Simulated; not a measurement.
# Tunnelling through a 10 Å (111) film of KCaInWO₆: conducting share of the surface zone and resistance-area product

## What is wanted

A group considering KCaInWO₆ as a tunnel barrier needs the resistance of a film per unit area. It also needs to know which electrons carry the current: if only those travelling nearly along the film normal get through, an electrode must supply states near the centre of the surface zone. The compound is treated here as a hypothetical one, a cubic double perovskite with K and Ca ordered on one cation sublattice and In and W on the other. The film is 10 Å thick, its normal is that of (111), and the energy lies near mid-gap.

| quantity | symbol | value | unit | origin |
| --- | --- | --- | --- | --- |
| energy above the valence edge | E | 1.480 | eV | computed [1] |
| decay constant at zero parallel momentum | κ_0 | 0.3299 | 1/Å | computed [1] |
| step of the mesh along the first reciprocal vector | q_1 | 0.1046 | 1/Å | computed [1] |
| decay constant one step along it | κ_1 | 0.3479 | 1/Å | computed [1] |
| step along the second reciprocal vector | q_2 | 0.1046 | 1/Å | computed [1] |
| decay constant one step along it | κ_2 | 0.3479 | 1/Å | computed [1] |
| area of the surface cell | A | 28.95 | Å² | computed [1] |
| film thickness | d | 10 | Å | chosen condition |

[1] Computed: unnamed code, PBE DFT, plane waves, PAW files; complex bands by layer matching along the plane's normal.

Constants: G_0 = 7.7481×10⁻⁵ S.

All the material values are computed with the PBE functional. The decay constants belong to the bulk crystal's evanescent states; no electrode enters.

## Model

For a parabolic band, motion along the film costs energy that is then missing for motion through it. The decay constant κ therefore grows with the parallel momentum k as

κ²(k) = κ₀² + c₁k₁² + c₂k₂²

where c is the ratio of the effective mass along the normal to that in the plane. In vacuum c = 1. The first approximation is to use this form, which holds near the minimum, over the whole zone.

The Landauer formula adds the transmissions of all parallel momenta. The second approximation sets the transmission to exp(−2κd), with a prefactor of one and every momentum fed equally by the electrodes. With the conductance quantum G₀ = 2e²/h, which counts both spins:

G/A = G₀ ∫ d²k/(2π)² exp[−2κ(k)d]

With ρ² = c₁k₁² + c₂k₂², and the integral extended to infinity, this gives

G/A = G₀ n_ch T₀

n_ch = κ₀[1 + 1/(2κ₀d)] / (4πd√(c₁c₂))

T₀ = exp(−2κ₀d)

Here n_ch is the number of channels per area that would conduct as well as the centre does. Multiplied by the area A of the surface cell, it becomes a share f of the zone. The conducting spot has a radius of about √(κ₀/(cd)), so it shrinks as the film thickens.

## Working the estimate

The stiffness follows from the decay constant one mesh step from the centre:

c₁ = (κ₁² − κ₀²)/q₁² = (0.3479² − 0.3299²)/0.1046² = 1.12

The second direction has the same values, so c₂ = 1.12. The two reciprocal vectors are not perpendicular, but on a hexagonal net the stiffness near the centre is isotropic, and the formula may be used with these values.

The channels per area are

n_ch = 0.3299 × [1 + 1/(2 × 0.3299 × 10)] / (4π × 10 × 1.12) = 0.002699 Å⁻²

and the share of the zone is

f = n_ch A = 0.002699 Å⁻² × 28.95 Å² = 0.0781

A vacuum-like barrier with the same κ₀ would have

f_vac = 0.0781 × 1.12 = 0.0875

so the stiffness by itself narrows the spot only slightly.

The transmission at the centre is

T₀ = exp(−2 × 0.3299 × 10) = 0.00136

With 10²⁰ Å² in a square metre, the conductance per area is

G/A = 7.7481×10⁻⁵ S × 0.002699 × 10²⁰ m⁻² × 0.00136 = 2.84×10¹⁰ S/m²

and, with 10¹² µm² in a square metre,

RA = 10¹²/(2.84×10¹⁰) = 35.2 Ω µm²

## The same sum over the computed map

The fuller calculation keeps the Landauer sum but replaces the quadratic law by the slowest decay constant computed at each of the 144 points of a 12 × 12 mesh.

The slowest values on the 12 × 12 mesh of the surface zone, with the number of points that hold each (computed: unnamed code, PBE DFT, plane waves, PAW files; complex bands by layer matching along the plane's normal):

| κ (1/Å) | points | points × exp[−2(κ − κ₀)d] |
| --- | --- | --- |
| 0.3299 | 1 | 1.000 |
| 0.3479 | 6 | 4.186 |
| 0.3484 | 3 | 2.072 |
| 0.3514 | 6 | 3.903 |
| 0.3589 | 6 | 3.359 |
| 0.3607 | 12 | 6.481 |
| 0.3631 | 6 | 3.089 |
| 0.3669 | 6 | 2.863 |
| 0.3675 | 6 | 2.829 |
| all others | 92 | 33.43 |

Each point receives the weight exp[−2(κ − κ₀)d]. Adding the last column and dividing by 144 gives the share f_ref = 0.439. The conductance follows with the same T₀:

G/A = 7.7481×10⁻⁵ S × (0.439/28.95) × 10²⁰ m⁻² × 0.00136 = 1.60×10¹¹ S/m²

RA = 10¹²/(1.60×10¹¹) ≈ 6.3 Ω µm²

| step | symbol | value | unit |
| --- | --- | --- | --- |
| stiffness along the first direction | c_1 | 1.12 | – |
| stiffness along the second | c_2 | 1.12 | – |
| effective channels per area | n_ch | 0.002699 | Å⁻² |
| share of the surface zone that conducts | f | 0.0781 | – |
| transmission at the centre | T_0 | 0.00136 | – |
| conductance per area | G/A | 2.84×10¹⁰ | S/m² |
| resistance times area | RA | 35.2 | Ω µm² |
| share for a vacuum-like barrier, c = 1, for contrast | f_vac | 0.0875 | – |
| share from the sum over the mesh | f_ref | 0.439 | – |

| quantity | by hand | reference | unit | hand value less reference |
| --- | --- | --- | --- | --- |
| share of the zone that conducts; reference: sum over the computed map | 0.0781 | 0.439 (a) | – | −0.361 (factor 0.18) |
| conductance per area | 2.84×10¹⁰ | 1.60×10¹¹ (a) | S/m² | −1.32×10¹¹ (factor 0.18) |

(a) Full calculation, as in [1].

## Why the simple model misses

The estimate is too low by a factor of 5.6. The two lines of the comparison are one test, because both conductances contain the same T₀ and the same cell area.

The map shows the cause. By the symmetry of the net, a group of exactly three mesh points can only be the three midpoints of the zone edges. They lie six steps from the centre, where the quadratic law makes the growth of κ² thirty-six times that of the first step. The computed value there is 0.3484 1/Å, hardly above the 0.3479 1/Å found after one step. A single paraboloid therefore does not describe this barrier. In the full map the decay constant rises near the centre, falls below the quadratic law by the second mesh step and stays under about 0.4 1/Å over the whole zone, with a shallow dip at the midpoints of the zone edges.

The rest of the zone conducts too. The 92 points grouped in the last row carry an average weight of 33.43/92 = 0.363, and together they supply more than half of the sum. With the weight spread so widely, the coarseness of the mesh cannot explain the miss.

A likely origin of the dip at the edge midpoints, offered as conjecture, is a set of band edges away from the centre of the bulk zone. The bulk X points and three of the four L points project onto these edge midpoints, and bands close to the gap there would supply slow evanescent states.

A thicker film helps only slowly. The decay constant at the edge midpoints exceeds that at the centre by 0.3484 − 0.3299, or about 0.019 1/Å, so their weight relative to the centre falls by a factor e for roughly every 30 Å of thickness. The single-spot formula would become good only for films too thick to pass a useful tunnelling current.

## Answer and its doubt

Near the centre, κ² grows by 1.12 times the square of the parallel momentum, but this law must not be carried across the zone. At 10 Å the conducting share is about 0.44, not the 0.08 of the simple formula, and the resistance-area product to use is about 6 Ω µm². An electrode need not concentrate its states at the zone centre.

This resistance is more likely too low than too high. Real electrodes leave some parallel momenta unfed or exclude them by symmetry, which raises it. Matching at the interfaces, set to one here, can shift it either way.

PBE also makes the gap too small. If the true gap is larger by about a third and the masses stay the same, κ₀ grows as the square root of the gap, by roughly 0.05 1/Å. Since the conductance varies mainly as exp(−2κ₀d), it would fall by a factor of about 3.

## Next step

The next calculation should be the complex bands over the whole surface zone with a hybrid functional. By opening the gap it is expected to raise κ₀, lower the conductance and raise the resistance-area product. A transport calculation with the chosen electrodes would then replace the equal feeding of all momenta. On the experimental side, resistance measured on films of several thicknesses would test the decay constant separately from the contacts.

The run (SCF and transmission, PBE, KCaInWO6, 10 atoms, k-mesh 6×6×6, cutoff 420 eV) took 76 s on 2 threads of Arm Neoverse N1, shared host.

[Starting structures of one or more of these runs were taken from the Materials Project.]
